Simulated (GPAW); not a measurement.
**PbS (R3m): G0W0 on several meshes in GPAW**

How does the mesh move the gap of PbS (R3m)?

Program: GPAW 26.7.0. Level of theory: LDA and many-body steps on it, plane waves. Results are calculated unless marked as measured.

**1. Starting point**

It takes space group R3m (No. 160, trigonal). Conventional cell: a = 4.225 Å, b = 4.225 Å, c = 10.356 Å, α = 90.00°, β = 90.00°, γ = 120.00°. Pb has 6 S at 2.96 to 3.02 Å nearest. Nearest to S lie 6 Pb at 2.96 to 3.02 Å. Farther neighbours and most contacts between anions are not listed.

Coordinates:

```xyz
2
Lattice="2.1127 1.2197 3.4519 -2.1127 1.2197 3.4519 0.0000 -2.4395 3.4519" Properties=species:S:1:pos:R:3 pbc="T T T"
Pb    0.0000    0.0000   10.1545
S     0.0000    0.0000    4.9193
```

The cell and positions are those that the Materials Project relaxed with its own functionals (PBE, PBE+U or r2SCAN), kept fixed. This is not the form that PbS usually takes at ambient conditions. Spin-orbit coupling is left out unless a step names it.

**2. Empty states on the mesh, 4×4×4 mesh, 189 bands**

This step: GPAW 26.7.0; DFT, LDA, plane waves, PAW.

The sums over transitions need many empty states on a uniform mesh; this step solves for them.

run.py reads:

```python
import json
import numpy as np
from gpaw.mpi import world
from gpaw import GPAW

calc = GPAW('gs.gpw').fixed_density(kpts={'size': (4, 4, 4), 'gamma': True},
    parallel={'domain': 1, 'band': 1},
    txt='nscf.txt')
calc.diagonalize_full_hamiltonian(nbands=189)
calc.write('full.gpw', mode='all')
res = {}
kpts = calc.get_ibz_k_points()
res['kpts'] = kpts
res['eigenvalues'] = [calc.get_eigenvalues(kpt=k) for k in range(len(kpts))]
res['n_electrons'] = calc.get_number_of_electrons()

if world.rank == 0:
    with open('result.json', 'w') as f:
        json.dump(res, f, default=lambda x: x.tolist())
```

Started as:

```console
$ mpirun -n 4 gpaw python run.py
```

Numbers of over 12 decimals in the logs are rounded to 6 here.

Output:

```text
Diagonalizing LCAO Hamiltonian
Converting LCAO to pw mode
convergence criteria:
- Maximum integral of absolute [eigenst]ate change: 4e-08 eV^2 / valence electron
maximum number of iterations: 100

SCF iterations
|iter     |     time |      energy | eigst |  dens |
|iter:   1|  |             | +1.64 |       |
|iter:   2|  |             | +0.47 |       |
|iter:   3|  |             | -0.93 |       |
[...]
|iter:  10|  |             | -6.47 |       |
|iter:  11|  |             | -7.30 |       |
|iter:  12|  |             | -7.97c|       |
SCF steps: 12
  __  _  _
 | _ |_)|_||  |
 |__||  | ||/\| - 26.7.0

Input parameters:
  mode=PW(ecut=450.000000),
  convergence={'density': 1e-06, 'bands': -3},
  gpts=array([21, 21, 21]),
  kpts=MonkhorstPack(size=(4, 4, 4), gamma=True),
  maxiter=100,
  nbands=17,
  occupations=Occupations(name='fermi-dirac', width=0.001, fixmagmom=False),
  parallel={'domain': 1, 'band': 1},
  xc=XC(name='LDA')
Matrix size: 1164x1164
# Writing to full.gpw (mode='all')
  [... matrices ...]

timing:  # [seconds]
  Total: 8.853  # ━━━━━━━━━━━━━━━━━━━━━━━━━━━━━━━━━━━━━━━━━━━━━━━━━━━━━━━━━━━
```

Wall time 13 s (4 MPI ranks of Arm Neoverse V1, shared host); peak memory 1.2 GiB; 53 s of CPU time.

This step gave:

| Property | Result |
| --- | --- |
| gap | 0.2868 eV |
| k of the valence top | 0.5, 0, 0 |
| k of the conduction bottom | 0.5, 0, 0 |
| least direct gap | 0.2868 eV |
| k points computed | 13 |
| lowest point of the top converged band, above the valence top | 117.2729 eV |

On this mesh the gap is 0.287 eV.

**3. 4×4×4**

G0W0 replaces the xc potential by the self-energy, built once from these orbitals. Only a window of levels is corrected, while the sums run over the empty bands that the input names.

This step: G0W0 on LDA, plane waves, PAW.

run.py reads:

```python
import json
import numpy as np
from gpaw.mpi import world
from gpaw.response.g0w0 import G0W0

gw = G0W0('full.gpw',
    filename='gw',
    kpts=[0, 6],
    bands=(8, 12),
    ecut=39,
    nbands=29,
    integrate_gamma='WS',
    ppa=True)
gw.calculate()
res = {mode: {k: v for k, v in r.items() if k != 'sigma_eskwn'}
       for mode, r in gw.all_results.items()}

if world.rank == 0:
    with open('result.json', 'w') as f:
        json.dump(res, f, default=lambda x: x.tolist())
```

Started as:

```console
$ mpirun -n 4 gpaw python run.py
```

Output:

```text
Using integrator: PointIntegrator
FrequencyGridDescriptor(from 0.000+0.000j to 0.000+27.211j eV, 2 points)
Nonperiodic BCs:  [False False False]
Using integrator: PointIntegrator
FrequencyGridDescriptor(from 0.000+0.000j to 0.000+27.211j eV, 2 points)
Nonperiodic BCs:  [False False False]
  ___  _ _ _
 |   || | | |
 | | || | | |
 |__ ||_____|
 |___|

BZ k-points: Symmetries present (total): 6

  [... matrices ...]
64 k-points: 4 x 4 x 4 Monkhorst-Pack grid + [1/8,1/8,1/8]
13 k-points in the irreducible part of the Brillouin zone
       k-points in crystal coordinates                weights
   0:     0.00000000    0.00000000    0.00000000          1/64
   1:     0.25000000    0.00000000   -0.25000000          6/64
   2:     0.25000000    0.00000000    0.00000000          6/64
   3:     0.25000000    0.25000000   -0.25000000          6/64
   4:     0.25000000    0.25000000    0.00000000          6/64
   5:     0.25000000    0.25000000    0.25000000          2/64
   6:     0.50000000    0.00000000    0.00000000          3/64
   7:     0.50000000    0.25000000   -0.25000000          6/64
   8:     0.50000000    0.25000000    0.00000000         12/64
   9:     0.50000000    0.25000000    0.25000000          6/64
          ...
  12:     0.50000000    0.50000000    0.50000000          1/64

Distributing spins, k-points and bands (1 x 2 x 4) over 4 processes
Number of blocks: 1

Quasi particle states:
k-points (IBZ indices): [0, 6]
Band range: (8, 12)
  [... matrices ...]
Computational parameters:
Plane wave cut-off: 39 eV
Number of bands: 29
Coulomb cutoff: None
Broadening: 0.1 eV

fxc modes: GW
Kernel: RPA
Using Godby-Needs plasmon-pole approximation:
  Fitting energy: i*E0, E0 = 1.000 Hartree
Summing all q:

Calculating screened Coulomb potential
No Coulomb truncation
FrequencyGridDescriptor(from 0.000+0.000j to 0.000+27.211j eV, 2 points)
Removing empty qpoint cache files...

Calculating chi0 body with:
    Ground state adapter containing:
    Number of spins: 1
    Number of kpoints: 64
    Number of irreducible kpoints: 13
    Number of completely occupied states: 10
    Number of partially occupied states: 10
    Occupied states memory: 1.413116 M / cpu

    Linear response parametrization:
    q_c: [0.0, 0.0, 0.0]
    Number of frequency points: 2
    Planewave cutoff: 39.0
    Number of bands: 29
    Number of planewaves: 27
    Broadening (eta): 1e-06
    comm.size: 4
    kncomm.size: 4
    blockcomm.size: 1

    Memory estimate of potentially large arrays:
        chi0_wGG: 0.022247 M / cpu
Integrating chi0 body.

Symmetries of q_c:
    Direct symmetries (Uq -> q): 6
    Indirect symmetries (TUq -> q): 6
In total 12 allowed symmetries.

  [... matrices ...]
13 groups of equivalent kpoints. 79.6875% reduction.

Integral kind: response function
Integrating chi0 head and wings.

Symmetries of q_c:
    Direct symmetries (Uq -> q): 6
    Indirect symmetries (TUq -> q): 6
In total 12 allowed symmetries.

  [... matrices ...]
13 groups of equivalent kpoints. 79.6875% reduction.

Integral kind: response function wings

Calculating chi0 body with:
    Ground state adapter containing:
    Number of spins: 1
    Number of kpoints: 64
    Number of irreducible kpoints: 13
    Number of completely occupied states: 10
    Number of partially occupied states: 10
    Occupied states memory: 1.413116 M / cpu

[... the further q-points ...]

Results:
f:      Occupation numbers
eps:     KS-eigenvalues [eV]
vxc:     KS vxc [eV]
exx:     Exact exchange [eV]
sigma:   Self-energies [eV]
dsigma:  Self-energy derivatives
Z:       Renormalization factors
qp:      QP-energies [eV]

k-point 0 (0): (0.000, 0.000, 0.000)                GW
band       f     eps     vxc     exx   sigma  dsigma       Z      qp
                                                                   GW
   8   1.000   3.565 -14.608 -17.271   3.173  -0.324   0.755   3.949
   9   1.000   3.569 -14.601 -17.259   3.170  -0.324   0.755   3.956
  10   0.000  10.556 -14.145  -8.660  -3.741  -0.279   0.782  11.920
  11   0.000  10.581 -14.181  -8.678  -3.753  -0.283   0.780  11.946

k-point 1 (6): (0.500, 0.000, 0.000)                GW
band       f     eps     vxc     exx   sigma  dsigma       Z      qp
                                                                   GW
   8   1.000   3.953 -15.222 -17.704   2.962  -0.318   0.759   4.318
   9   1.000   5.594 -16.451 -17.206   1.814  -0.277   0.783   6.424
  10   0.000   5.881 -11.787  -8.198  -2.662  -0.242   0.805   6.627
  11   0.000   7.481 -12.421  -8.333  -2.777  -0.240   0.807   8.538
```

It took 12 s on 4 MPI ranks; peak memory 1.3 GiB.

This step gave:

| Item | Value |
| --- | --- |
| G0W0 gap on the points computed | 0.2034 eV |
| least direct G0W0 gap on the computed points | 0.2034 eV |
| Z at the valence top | 0.7832 |
| Z at the conduction bottom | 0.8049 |
| starting gap on the mesh | 0.2868 eV |
| k of the valence top | 0.5, 0, 0 |
| k of the conduction bottom | 0.5, 0, 0 |

The gap on the mesh goes from 0.29 eV to 0.20 eV, a correction of −0.08 eV.

**4. Empty states on the mesh, 6×6×6 mesh, 39 bands**

This step: DFT, LDA, plane waves, PAW.

run.py reads:

```python
import json
import numpy as np
from gpaw.mpi import world
from gpaw import GPAW

calc = GPAW('gs.gpw').fixed_density(kpts={'size': (6, 6, 6), 'gamma': True},
    nbands=45,
    convergence={'bands': 39},
    txt='nscf.txt')
calc.write('full.gpw', mode='all')
res = {}
kpts = calc.get_ibz_k_points()
res['kpts'] = kpts
res['eigenvalues'] = [calc.get_eigenvalues(kpt=k) for k in range(len(kpts))]
res['n_electrons'] = calc.get_number_of_electrons()

if world.rank == 0:
    with open('result.json', 'w') as f:
        json.dump(res, f, default=lambda x: x.tolist())
```

Started as:

```console
$ mpirun -n 4 gpaw python run.py
```

Output:

```text
Diagonalizing LCAO Hamiltonian
Converting LCAO to pw mode
convergence criteria:
- Maximum integral of absolute [eigenst]ate change: 4e-08 eV^2 / valence electron
maximum number of iterations: 100

SCF iterations
|iter     |     time |      energy | eigst |  dens |
|iter:   1|  |             | +3.63 |       |
|iter:   2|  |             | +2.28 |       |
|iter:   3|  |             | +1.37 |       |
[...]
|iter:  17|  |             | -6.99 |       |
|iter:  18|  |             | -7.39 |       |
|iter:  19|  |             | -7.68c|       |
SCF steps: 19
  __  _  _
 | _ |_)|_||  |
 |__||  | ||/\| - 26.7.0

Input parameters:
  mode=PW(ecut=450.000000),
  convergence={'bands': 39},
  gpts=array([21, 21, 21]),
  kpts=MonkhorstPack(size=(6, 6, 6), gamma=True),
  maxiter=100,
  nbands=45,
  occupations=Occupations(name='fermi-dirac', width=0.001, fixmagmom=False),
  parallel={},
  xc=XC(name='LDA')
# Writing to full.gpw (mode='all')
  [... matrices ...]

timing:  # [seconds]
  Total: 0.067  # ━━━━━━━━━━━━━━━━━━━━━━━━━━━━━━━━━━━━━━━━━━━━━━━━━━━━━━━━━━━
```

It took 18 s on 4 MPI ranks; peak memory 0.76 GiB; 71 s of CPU time.

This step gave:

```yaml
gap: 0.2868 eV
k_of_the_valence_top: 0.5, 0, 0
k_of_the_conduction_bottom: 0.5, 0, 0
least_direct_gap: 0.2868 eV
k_points_computed: 32
lowest_point_of_the_top_converged_band_above_the_valence_top: 31.02 eV
```

On this mesh the gap is 0.287 eV.

**5. 6×6×6**

This step: G0W0 on LDA, plane waves, PAW.

run.py reads:

```python
import json
import numpy as np
from gpaw.mpi import world
from gpaw.response.g0w0 import G0W0

gw = G0W0('full.gpw',
    filename='gw',
    kpts=[0, 19],
    bands=(8, 12),
    ecut=39,
    nbands=29,
    integrate_gamma='WS',
    ppa=True)
gw.calculate()
res = {mode: {k: v for k, v in r.items() if k != 'sigma_eskwn'}
       for mode, r in gw.all_results.items()}

if world.rank == 0:
    with open('result.json', 'w') as f:
        json.dump(res, f, default=lambda x: x.tolist())
```

Started as:

```console
$ mpirun -n 4 gpaw python run.py
```

Output:

```text
Using integrator: PointIntegrator
FrequencyGridDescriptor(from 0.000+0.000j to 0.000+27.211j eV, 2 points)
Nonperiodic BCs:  [False False False]
Using integrator: PointIntegrator
FrequencyGridDescriptor(from 0.000+0.000j to 0.000+27.211j eV, 2 points)
Nonperiodic BCs:  [False False False]
  ___  _ _ _
 |   || | | |
 | | || | | |
 |__ ||_____|
 |___|

BZ k-points: Symmetries present (total): 6

  [... matrices ...]
216 k-points: 6 x 6 x 6 Monkhorst-Pack grid + [1/12,1/12,1/12]
32 k-points in the irreducible part of the Brillouin zone
       k-points in crystal coordinates                weights
   0:     0.00000000    0.00000000    0.00000000          1/216
   1:     0.16666667    0.00000000   -0.16666667          6/216
   2:     0.16666667    0.00000000    0.00000000          6/216
[...]
9:     0.33333333    0.00000000    0.00000000          6/216
          ...
  31:     0.50000000    0.50000000    0.50000000          1/216

Distributing spins, k-points and bands (1 x 2 x 4) over 4 processes
Number of blocks: 1

Quasi particle states:
k-points (IBZ indices): [0, 19]
Band range: (8, 12)
  [... matrices ...]
Computational parameters:
Plane wave cut-off: 39 eV
Number of bands: 29
Coulomb cutoff: None
Broadening: 0.1 eV

fxc modes: GW
Kernel: RPA
Using Godby-Needs plasmon-pole approximation:
  Fitting energy: i*E0, E0 = 1.000 Hartree
Summing all q:

Calculating screened Coulomb potential
No Coulomb truncation
FrequencyGridDescriptor(from 0.000+0.000j to 0.000+27.211j eV, 2 points)
Removing empty qpoint cache files...

Calculating chi0 body with:
    Ground state adapter containing:
    Number of spins: 1
    Number of kpoints: 216
    Number of irreducible kpoints: 32
    Number of completely occupied states: 10
[...]
q_c: [1.3877787807814457e-17, 1.3877787807814457e-17, 1.3877787807814457e-17]
    Number of frequency points: 2
    Planewave cutoff: 39.0
    Number of bands: 29
    Number of planewaves: 27
    Broadening (eta): 1e-06
    comm.size: 4
    kncomm.size: 4
    blockcomm.size: 1

    Memory estimate of potentially large arrays:
        chi0_wGG: 0.022247 M / cpu
Integrating chi0 body.

Symmetries of q_c:
    Direct symmetries (Uq -> q): 6
    Indirect symmetries (TUq -> q): 6
In total 12 allowed symmetries.

  [... matrices ...]
32 groups of equivalent kpoints. 85.185185% reduction.

Integral kind: response function
Integrating chi0 head and wings.

Symmetries of q_c:
    Direct symmetries (Uq -> q): 6
    Indirect symmetries (TUq -> q): 6
In total 12 allowed symmetries.

  [... matrices ...]
32 groups of equivalent kpoints. 85.185185% reduction.

Integral kind: response function wings

Calculating chi0 body with:
    Ground state adapter containing:
    Number of spins: 1
    Number of kpoints: 216
    Number of irreducible kpoints: 32
    Number of completely occupied states: 10
    Number of partially occupied states: 10
[... the further q-points ...]

Results:
f:      Occupation numbers
eps:     KS-eigenvalues [eV]
vxc:     KS vxc [eV]
exx:     Exact exchange [eV]
sigma:   Self-energies [eV]
dsigma:  Self-energy derivatives
Z:       Renormalization factors
qp:      QP-energies [eV]

k-point 0 (0): (0.000, 0.000, 0.000)                GW
band       f     eps     vxc     exx   sigma  dsigma       Z      qp
                                                                   GW
   8   1.000   3.565 -14.608 -17.287   3.153  -0.322   0.756   3.924
   9   1.000   3.569 -14.601 -17.279   3.154  -0.323   0.756   3.928
  10   0.000  10.556 -14.145  -8.653  -3.709  -0.272   0.786  11.957
[...]
k-point 1 (19): (0.500, 0.000, 0.000)                GW
band       f     eps     vxc     exx   sigma  dsigma       Z      qp
                                                                   GW
[...]
10   0.000   5.881 -11.787  -8.319  -2.511  -0.239   0.807   6.653
  11   0.000   7.481 -12.421  -8.408  -2.669  -0.236   0.809   8.568
```

Elapsed: 62 s, on 4 MPI ranks; peak memory 1.5 GiB; 4.1 min of CPU time.

Numbers from this step:

```
G0W0 gap on the points computed              : 0.2363 eV
least direct G0W0 gap on the computed points : 0.2363 eV
Z at the valence top                         : 0.7856
Z at the conduction bottom                   : 0.8074
starting gap on the mesh                     : 0.2868 eV
k of the valence top                         : 0.5, 0, 0
k of the conduction bottom                   : 0.5, 0, 0
```

Against G0W0 in GPAW (4×4×4 mesh, 29 bands, screening to 39 eV, Godby-Needs plasmon pole), the gap moves by +0.033 eV.

**6. Side by side**

Times are wall times on 4 MPI ranks of Arm Neoverse V1, shared host, good to a factor of about two.

```
  run   mesh  bands  screening cutoff (eV)  DFT gap (eV)  gap on the mesh (eV)  direct (eV)  time
4×4×4  4×4×4     29                     39         0.287                 0.203        0.203  12 s
6×6×6  6×6×6     29                     39         0.287                 0.236        0.236  62 s
```

**7. Outcome**

```json
{
  "4×4×4": "0.203 eV",
  "6×6×6": "0.236 eV",
  "known limits": "not at the basis limit; model gap, bands may invert with spin-orbit coupling; no spin-orbit coupling; coarse k mesh"
}
```

What this shows: 6×6×6: +0.033 eV against 4×4×4. Bands and cutoff are finite, so the gap is not at the basis limit. The miss can reach some tenths of an eV and take either sign; the mesh is an error of its own. These stock PAW sets were not made for GW. In the G0W0 runs levels were corrected at 2 k points alone, so a gap called «on the mesh» is the least over those, and an edge elsewhere would be missed. The 4×4×4 mesh is coarse for this cell, which bears on the long-range parts of exchange and screening. Mesh or cutoff lie under what a gap needs, so these runs test behaviour and cost; their gaps are not to be quoted. Where an edge is built on 6p states of lead, bismuth or thallium, scalar-relativistic gaps usually stand too wide, by a few tenths to over one eV. With atoms this heavy and so narrow a gap, spin-orbit coupling can invert the bands. These scalar-relativistic gaps are then model values, not to be set against experiment, and a spin-orbit change taken from DFT can't simply be added.

[Paths, hosts, dates, memory and timing lines, banners, echoed tables and standing remarks are left out of the program output.]

[Logs are printed without paths, hosts, clocks, repeated set-up lines and the standing remarks that a program may print on its own settings, such as how far it seeks lower states.]

[Runs of the session that timed out or met a known fault of the program may be left out.]

[Hosts, paths, dates, database ids (printed as entryN), source tags and the programs' standing remarks are cut or masked in the printed files.]
